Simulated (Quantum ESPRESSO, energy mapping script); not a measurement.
# Spin model of NaVS2 from collinear orders

Aim: the exchange couplings of NaVS2 from the energies of a few collinear orders, and the ordering temperature that they give.

Method: PBE with U = 3.52 eV on V d, ortho-atomic projectors; plane waves, U on orthogonalised atomic orbitals unless named otherwise, collinear spin, no spin–orbit coupling, in Quantum ESPRESSO 7.5.

## 1. The starting structure

It takes space group R-3m (No. 166, trigonal). Conventional cell: a = 3.599 Å, b = 3.599 Å, c = 19.383 Å, α = 90.00°, β = 90.00°, γ = 120.00°. Nearest to Na lie 6 S at 2.81 Å. Nearest to V lie 6 S at 2.47 Å. S has 3 V at 2.47 Å and 3 Na at 2.81 Å nearest. Farther neighbours and most contacts between anions are not listed.

Structure file:

```cif
data_structure
_symmetry_space_group_name_H-M 'R-3m:H'
_symmetry_Int_Tables_number 166
_cell_length_a 3.5986
_cell_length_b 3.5986
_cell_length_c 19.3832
_cell_angle_alpha 90.000
_cell_angle_beta 90.000
_cell_angle_gamma 120.000
_cell_volume 217.38
loop_
_atom_site_label
_atom_site_type_symbol
_atom_site_symmetry_multiplicity
_atom_site_Wyckoff_symbol
_atom_site_fract_x
_atom_site_fract_y
_atom_site_fract_z
_atom_site_occupancy
Na1 Na 3 b 0.66667 0.33333 0.83333 1
V1 V 3 a 0.00000 0.00000 0.00000 1
S1 S 6 c 0.33333 0.66667 0.93105 1
```

The cell comes from a database of computed structures, and need not be the one that the compound takes in experiment.

A Hubbard U penalises fractional filling of the shell. It raises the cost of virtual hops to the neighbours, so couplings that rest on such hops usually weaken. These runs use Quantum ESPRESSO.

## 2. Which atoms carry moments

One run in the crystal's own cell, under PBE with U = 2.56 eV on V d, ortho-atomic projectors, Quantum ESPRESSO with GBRV potentials, shows which elements keep a moment. Transition or f elements with 0.3 μB or more enter the spin model; moments induced on other atoms do not.

The input, pw.in:

```
&control
  calculation = 'scf'
  prefix = 'pw'
  outdir = './tmp/'
  pseudo_dir = './pseudo/'
  verbosity = 'low'
/
&system
  ibrav = 0
  nat = 4
  ntyp = 3
  ecutwfc = 45
  ecutrho = 360
  nbnd = 27
  occupations = 'smearing'
  smearing = 'fd'
  degauss = 0.00367493
  nspin = 2
  starting_magnetization(1) = 0.1538
/
&electrons
  conv_thr = 1.0e-08
  electron_maxstep = 120
  mixing_beta = 0.3
  mixing_mode = 'plain'
/
ATOMIC_SPECIES
  V 50.9415 V.upf
  Na 22.9898 Na.upf
  S 32.0600 S.upf
CELL_PARAMETERS angstrom
  1.79930101 1.03882692 6.46105470
  -1.79930101 1.03882692 6.46105470
  0.00000000 -2.07765384 6.46105470
ATOMIC_POSITIONS crystal
  V 0.00000000 0.00000000 0.00000000
  Na 0.50000000 0.50000000 0.50000000
  S 0.26437887 0.26437887 0.26437887
  S 0.73562113 0.73562113 0.73562113
K_POINTS automatic
  7 7 7 0 0 0
HUBBARD {ortho-atomic}
U V-3d 2.56
```

The run is started by

```
OMP_NUM_THREADS=1 mpirun -n 8 pw.x -nk 8 -in pw.in > pw.out
```

What it wrote:

```text
Program PWSCF v.7.5 starts
[...]
unit-cell volume          =     488.9881 (a.u.)^3
     number of atoms/cell      =            4
[...]
number of electrons       =        34.00
     number of Kohn-Sham states=           27
     kinetic-energy cutoff     =      45.0000  Ry
     charge density cutoff     =     360.0000  Ry
     scf convergence threshold =      1.0E-08
[...]
Exchange-correlation=  SLA  PW   PBX  PBC
[...]
Hubbard projectors: ortho-atomic
     Hubbard parameters of DFT+U (Dudarev formulation) in eV:
[...]
atomic species   magnetization
[...]
12 Sym. Ops., with inversion, found
[...]
number of k points=    44  Fermi-Dirac smearing, width (Ry)=  0.0037
[...]
Number of occupied Hubbard levels =    3.0000
     Atomic wfc used for Hubbard projectors are orthogonalized
[...]
iteration #  1     ecut=    45.00 Ry     beta= 0.30
[...]
Number of occupied Hubbard levels =    3.3282
[...]
total energy              =    -288.72414806 Ry
     estimated scf accuracy    <       0.17404831 Ry
     total magnetization       =     2.00 Bohr mag/cell
     absolute magnetization    =     2.43 Bohr mag/cell
     iteration #  2     ecut=    45.00 Ry     beta= 0.30
[...]
total energy              =    -288.74590218 Ry
     estimated scf accuracy    <       0.08511148 Ry
     total magnetization       =     2.00 Bohr mag/cell
     absolute magnetization    =     2.70 Bohr mag/cell
     iteration #  3     ecut=    45.00 Ry     beta= 0.30
[...]
total energy              =    -288.76225807 Ry
     estimated scf accuracy    <       0.03168846 Ry
     total magnetization       =     2.00 Bohr mag/cell
     absolute magnetization    =     2.43 Bohr mag/cell
[...]
total energy              =    -288.76687365 Ry
[...]
iteration # 17     ecut=    45.00 Ry     beta= 0.30
[...]
total energy              =    -288.76687406 Ry
     estimated scf accuracy    <       0.00000001 Ry
     total magnetization       =     2.00 Bohr mag/cell
     absolute magnetization    =     2.76 Bohr mag/cell
     iteration # 18     ecut=    45.00 Ry     beta= 0.30
[...]
Magnetic moment per site  (integrated on atomic sphere of radius R)
     atom   1 (R=0.150)  charge= 10.8385  magn=  1.9927
     atom   2 (R=0.171)  charge=  8.1872  magn= -0.0063
[...]
k = 0.0000 1.2444-0.0500 (  2492 PWs)   bands (ev):
[...]
k = 0.0000 0.9333-0.0000 (  2498 PWs)   bands (ev):
[...]
k = 0.0000 0.6222 0.0500 (  2492 PWs)   bands (ev):
[...]
[... cut ...]
[...]
k =-0.8083 1.4000-0.0000 (  2500 PWs)   bands (ev):
[...]
k = 0.0000 1.2444-0.0500 (  2492 PWs)   bands (ev):
[...]
k = 0.0000 0.6222 0.0500 (  2492 PWs)   bands (ev):
[...]
k =-0.2694 1.4000-0.0000 (  2485 PWs)   bands (ev):
[...]
k =-0.2694 1.0889 0.0500 (  2490 PWs)   bands (ev):
[...]
k =-0.2694 0.7778 0.1000 (  2496 PWs)   bands (ev):
[...]
k =-0.5389-0.3111 0.3501 (  2476 PWs)   bands (ev):
[...]
k =-0.5389 1.5555 0.0500 (  2489 PWs)   bands (ev):
[...]
k =-0.5389 1.2444 0.1000 (  2503 PWs)   bands (ev):
[...]
k =-0.5389 0.9333 0.1501 (  2494 PWs)   bands (ev):
[...]
k = 0.8083 0.4667-0.1501 (  2501 PWs)   bands (ev):
[...]
k = 0.0000-0.0000 0.3001 (  2516 PWs)   bands (ev):
[...]
k = 0.0000-0.3111 0.3501 (  2504 PWs)   bands (ev):
[...]
k = 0.0000 1.5555 0.0500 (  2484 PWs)   bands (ev):
[...]
k = 0.0000 1.2444 0.1000 (  2489 PWs)   bands (ev):
[...]
k =-0.2694-0.1556 0.4002 (  2493 PWs)   bands (ev):
[...]
k =-0.2694 1.7111 0.1000 (  2484 PWs)   bands (ev):
[...]
k =-0.2694 1.4000 0.1501 (  2483 PWs)   bands (ev):
[...]
k = 1.3471 0.7778-0.2001 (  2475 PWs)   bands (ev):
[...]
k = 0.0000 0.0000 0.4502 (  2504 PWs)   bands (ev):
[...]
15.9061  15.9061  18.2667
          k = 0.0000 1.8666 0.1501 (  2504 PWs)   bands (ev):
[...]
-5.7446  -4.8718   3.6158   4.0966   5.0757   5.6612   5.8211   6.4265
    10.0262  10.4555  10.7917  10.9327  11.3418  13.4440  13.9829  14.8950
    15.7604  16.5232  16.6197
     the Fermi energy is     7.2787 ev
!    total energy              =    -288.76687408 Ry
     estimated scf accuracy    <          8.6E-09 Ry
     smearing contrib. (-TS)   =      -0.00282190 Ry
     internal energy E=F+TS    =    -288.76405218 Ry
     The total energy is F=E-TS. E is the sum of the following terms:
     one-electron contribution =    -157.58822491 Ry
     hartree contribution      =      90.09957688 Ry
     xc contribution           =     -51.09003638 Ry
     ewald contribution        =    -170.32674595 Ry
     Hubbard energy            =       0.14137818 Ry
     total magnetization       =     2.00 Bohr mag/cell
     absolute magnetization    =     2.76 Bohr mag/cell
     convergence has been achieved in  18 iterations
=------------------------------------------------------------------------------=
   JOB DONE.
=------------------------------------------------------------------------------=
```

It took 79 s on 8 MPI ranks of Arm Neoverse V1, shared host; peak memory 1.4 GiB; 11 min of CPU time.

Spin moment in the sphere by atom:

```
atom  spin moment in the sphere (μB)
 Na1                           -0.01
  V2                            1.99
  S3                           -0.15
  S4                           -0.15
```

The run ends ferromagnetic; V carries the moments.

## 3. Parallel start in cell A (8 atoms)

The parallel order is the zero of energy for this cell and mesh.

The potential files are GBRV's for PBE; pw.x takes the functional from them. The tables below number the atoms in the order of the source structure, while pw.in lists the atoms with a U first.

The input, pw.in:

```
&control
  calculation = 'scf'
  prefix = 'pw'
  outdir = './tmp/'
  pseudo_dir = './pseudo/'
  verbosity = 'low'
/
&system
  ibrav = 0
  nat = 8
  ntyp = 3
  ecutwfc = 45
  ecutrho = 360
  nbnd = 49
  occupations = 'smearing'
  smearing = 'fd'
  degauss = 0.00367493
  nspin = 2
  starting_magnetization(1) = 0.1538
/
&electrons
  conv_thr = 2.0e-08
  electron_maxstep = 120
  mixing_beta = 0.3
  mixing_mode = 'plain'
/
ATOMIC_SPECIES
  V 50.9415 V.upf
  Na 22.9898 Na.upf
  S 32.0600 S.upf
CELL_PARAMETERS angstrom
  -1.79930101 3.11648077 0.00000000
  -5.39790303 -3.11648077 0.00000000
  1.79930101 1.03882692 6.46105470
ATOMIC_POSITIONS crystal
  V 0.50000000 0.50000000 0.00000000
  V 0.00000000 0.00000000 0.00000000
  Na 0.50000000 0.00000000 0.50000000
  Na 0.00000000 0.50000000 0.50000000
  S 0.50000000 0.76437887 0.79313661
  S 0.00000000 0.26437887 0.79313661
  S 0.50000000 0.23562113 0.20686339
  S 0.00000000 0.73562113 0.20686339
K_POINTS automatic
  8 5 5 0 0 0
HUBBARD {ortho-atomic}
U V-3d 3.52
```

What it wrote:

```text
[banner, memory and clock lines left out]
Program PWSCF v.7.5 starts
[...]
unit-cell volume          =     977.9762 (a.u.)^3
     number of atoms/cell      =            8
[...]
number of electrons       =        68.00
     number of Kohn-Sham states=           49
     kinetic-energy cutoff     =      45.0000  Ry
     charge density cutoff     =     360.0000  Ry
     scf convergence threshold =      2.0E-08
[...]
Exchange-correlation=  SLA  PW   PBX  PBC
[...]
Hubbard projectors: ortho-atomic
     Hubbard parameters of DFT+U (Dudarev formulation) in eV:
[...]
atomic species   magnetization
[...]
4 Sym. Ops., with inversion, found
[...]
number of k points=    65  Fermi-Dirac smearing, width (Ry)=  0.0037
[...]
Number of occupied Hubbard levels =    6.0000
     Atomic wfc used for Hubbard projectors are orthogonalized
[...]
iteration #  1     ecut=    45.00 Ry     beta= 0.30
[...]
Number of occupied Hubbard levels =    6.6049
[...]
total energy              =    -577.33100262 Ry
     estimated scf accuracy    <       0.35860764 Ry
     total magnetization       =     4.00 Bohr mag/cell
     absolute magnetization    =     5.11 Bohr mag/cell
     iteration #  2     ecut=    45.00 Ry     beta= 0.30
[...]
total energy              =    -577.38290525 Ry
     estimated scf accuracy    <       0.19545767 Ry
     total magnetization       =     4.03 Bohr mag/cell
     absolute magnetization    =     5.81 Bohr mag/cell
     iteration #  3     ecut=    45.00 Ry     beta= 0.30
[...]
total energy              =    -577.42107294 Ry
     estimated scf accuracy    <       0.07785186 Ry
     total magnetization       =     4.00 Bohr mag/cell
     absolute magnetization    =     5.09 Bohr mag/cell
     iteration #  4     ecut=    45.00 Ry     beta= 0.30
[...]
total energy              =    -577.45072740 Ry
     estimated scf accuracy    <       0.03488226 Ry
     total magnetization       =     4.00 Bohr mag/cell
     absolute magnetization    =     5.27 Bohr mag/cell
     iteration #  5     ecut=    45.00 Ry     beta= 0.30
[...]
total energy              =    -577.47279393 Ry
     estimated scf accuracy    <       0.03503180 Ry
     total magnetization       =     4.00 Bohr mag/cell
     absolute magnetization    =     5.00 Bohr mag/cell
     iteration #  6     ecut=    45.00 Ry     beta= 0.30
[...]
total energy              =    -577.48796980 Ry
     estimated scf accuracy    <       0.02658977 Ry
     total magnetization       =     4.00 Bohr mag/cell
     absolute magnetization    =     4.98 Bohr mag/cell
     iteration #  7     ecut=    45.00 Ry     beta= 0.30
[...]
total energy              =    -577.49654116 Ry
     estimated scf accuracy    <       0.00129418 Ry
     total magnetization       =     4.00 Bohr mag/cell
     absolute magnetization    =     4.84 Bohr mag/cell
     iteration #  8     ecut=    45.00 Ry     beta= 0.30
[...]
total energy              =    -577.49689789 Ry
     estimated scf accuracy    <       0.00054437 Ry
     total magnetization       =     4.00 Bohr mag/cell
     absolute magnetization    =     4.80 Bohr mag/cell
     iteration #  9     ecut=    45.00 Ry     beta= 0.30
[...]
total energy              =    -577.49704497 Ry
     estimated scf accuracy    <       0.00011173 Ry
     total magnetization       =     4.00 Bohr mag/cell
     absolute magnetization    =     4.75 Bohr mag/cell
     iteration # 10     ecut=    45.00 Ry     beta= 0.30
[...]
total energy              =    -577.49707809 Ry
     estimated scf accuracy    <       0.00007365 Ry
     total magnetization       =     4.00 Bohr mag/cell
     absolute magnetization    =     4.74 Bohr mag/cell
     iteration # 11     ecut=    45.00 Ry     beta= 0.30
[...]
total energy              =    -577.49712465 Ry
     estimated scf accuracy    <       0.00000928 Ry
     total magnetization       =     4.00 Bohr mag/cell
     absolute magnetization    =     4.72 Bohr mag/cell
     iteration # 12     ecut=    45.00 Ry     beta= 0.30
[...]
total energy              =    -577.49712079 Ry
     estimated scf accuracy    <       0.00000378 Ry
     total magnetization       =     4.00 Bohr mag/cell
     absolute magnetization    =     4.71 Bohr mag/cell
     iteration # 13     ecut=    45.00 Ry     beta= 0.30
[...]
total energy              =    -577.49713060 Ry
     estimated scf accuracy    <       0.00000924 Ry
     total magnetization       =     4.00 Bohr mag/cell
     absolute magnetization    =     4.71 Bohr mag/cell
     iteration # 14     ecut=    45.00 Ry     beta= 0.30
[...]
total energy              =    -577.49713312 Ry
     estimated scf accuracy    <       0.00000019 Ry
     total magnetization       =     4.00 Bohr mag/cell
     absolute magnetization    =     4.70 Bohr mag/cell
     iteration # 15     ecut=    45.00 Ry     beta= 0.30
[...]
total energy              =    -577.49713331 Ry
     estimated scf accuracy    <       0.00000004 Ry
     total magnetization       =     4.00 Bohr mag/cell
     absolute magnetization    =     4.70 Bohr mag/cell
     iteration # 16     ecut=    45.00 Ry     beta= 0.30
[...]
Magnetic moment per site  (integrated on atomic sphere of radius R)
     atom   1 (R=0.283)  charge= 10.7854  magn=  1.8521
     atom   2 (R=0.283)  charge= 10.7849  magn=  1.8519
     atom   3 (R=0.322)  charge=  8.1885  magn= -0.0039
     atom   4 (R=0.322)  charge=  8.1885  magn= -0.0039
     atom   5 (R=0.283)  charge=  4.3638  magn= -0.0642
     atom   6 (R=0.283)  charge=  4.3632  magn= -0.0642
     atom   7 (R=0.283)  charge=  4.3638  magn= -0.0642
     atom   8 (R=0.283)  charge=  4.3632  magn= -0.0642
     End of self-consistent calculation
     =================== HUBBARD OCCUPATIONS ===================
     ------------------------ ATOM    1 ------------------------
     Tr[ns(  1)] (up, down, total) =   2.82675  0.66915  3.49590
     Atomic magnetic moment for atom   1 =   2.15760
     SPIN  1
     eigenvalues:
       0.100  0.378  0.379  0.985  0.985
     eigenvectors (columns):
       1.000  0.000  0.000 -0.002  0.000
       0.001  0.644  0.371  0.580 -0.335
       0.001  0.372 -0.643  0.335  0.580
       0.001 -0.335  0.580  0.372  0.643
       0.001 -0.580 -0.335  0.644 -0.371
     occupation matrix ns (before diag.):
       0.100 -0.001 -0.001 -0.001 -0.001
      -0.001  0.650 -0.000  0.000  0.302
      -0.001 -0.000  0.650  0.302  0.000
      -0.001  0.000  0.302  0.713 -0.000
[...]
SPIN  2
     eigenvalues:
[...]
eigenvectors (columns):
[...]
occupation matrix ns (before diag.):
[...]
------------------------ ATOM    2 ------------------------
     Tr[ns(  2)] (up, down, total) =   2.82674  0.66917  3.49591
     Atomic magnetic moment for atom   2 =   2.15757
     SPIN  1
     eigenvalues:
[...]
eigenvectors (columns):
[...]
occupation matrix ns (before diag.):
[...]
SPIN  2
     eigenvalues:
[...]
eigenvectors (columns):
[...]
occupation matrix ns (before diag.):
       0.064  0.000  0.000  0.000  0.000
       0.000  0.184 -0.000  0.000 -0.092
       0.000 -0.000  0.184 -0.092  0.000
       0.000  0.000 -0.092  0.119 -0.000
       0.000 -0.092  0.000 -0.000  0.119
     Number of occupied Hubbard levels =    6.9918
     Number of k-points >= 100: set verbosity='high' to print the bands.
     the Fermi energy is     7.7737 ev
!    total energy              =    -577.49713339 Ry
     estimated scf accuracy    <       0.00000001 Ry
     smearing contrib. (-TS)   =      -0.00000001 Ry
     internal energy E=F+TS    =    -577.49713338 Ry
     The total energy is F=E-TS. E is the sum of the following terms:
     one-electron contribution =    -314.58582135 Ry
     hartree contribution      =     179.64211207 Ry
     xc contribution           =    -102.19103315 Ry
     ewald contribution        =    -340.65349157 Ry
     Hubbard energy            =       0.29110062 Ry
     total magnetization       =     4.00 Bohr mag/cell
     absolute magnetization    =     4.70 Bohr mag/cell
     convergence has been achieved in  16 iterations
```

Elapsed: 2.5 min, on 8 MPI ranks; peak memory 2 GiB.

Spin moment in the sphere by atom:

```
atom  spin moment in the sphere (μB)
 Na1                            0.00
 Na2                            0.00
  V3                            1.85
  V4                            1.85
  S5                           -0.06
  S6                           -0.06
  S7                           -0.06
  S8                           -0.06
```

The run ends ferromagnetic.

[end of part 1 of 3]

[Logs and program files are shortened in this print: banners, set-up blocks, solver, clock and traceback lines can be left out without a mark of their own.]

[Logs are printed without paths, hosts, clocks, repeated set-up lines and the standing remarks that a program may print on its own settings, such as how far it seeks lower states.]

[Hosts, paths, dates, database ids (printed as entryN), source tags and the programs' standing remarks are cut or masked in the printed files.]

[Where a cell is said to come from a database of computed structures, the database is the Materials Project.]
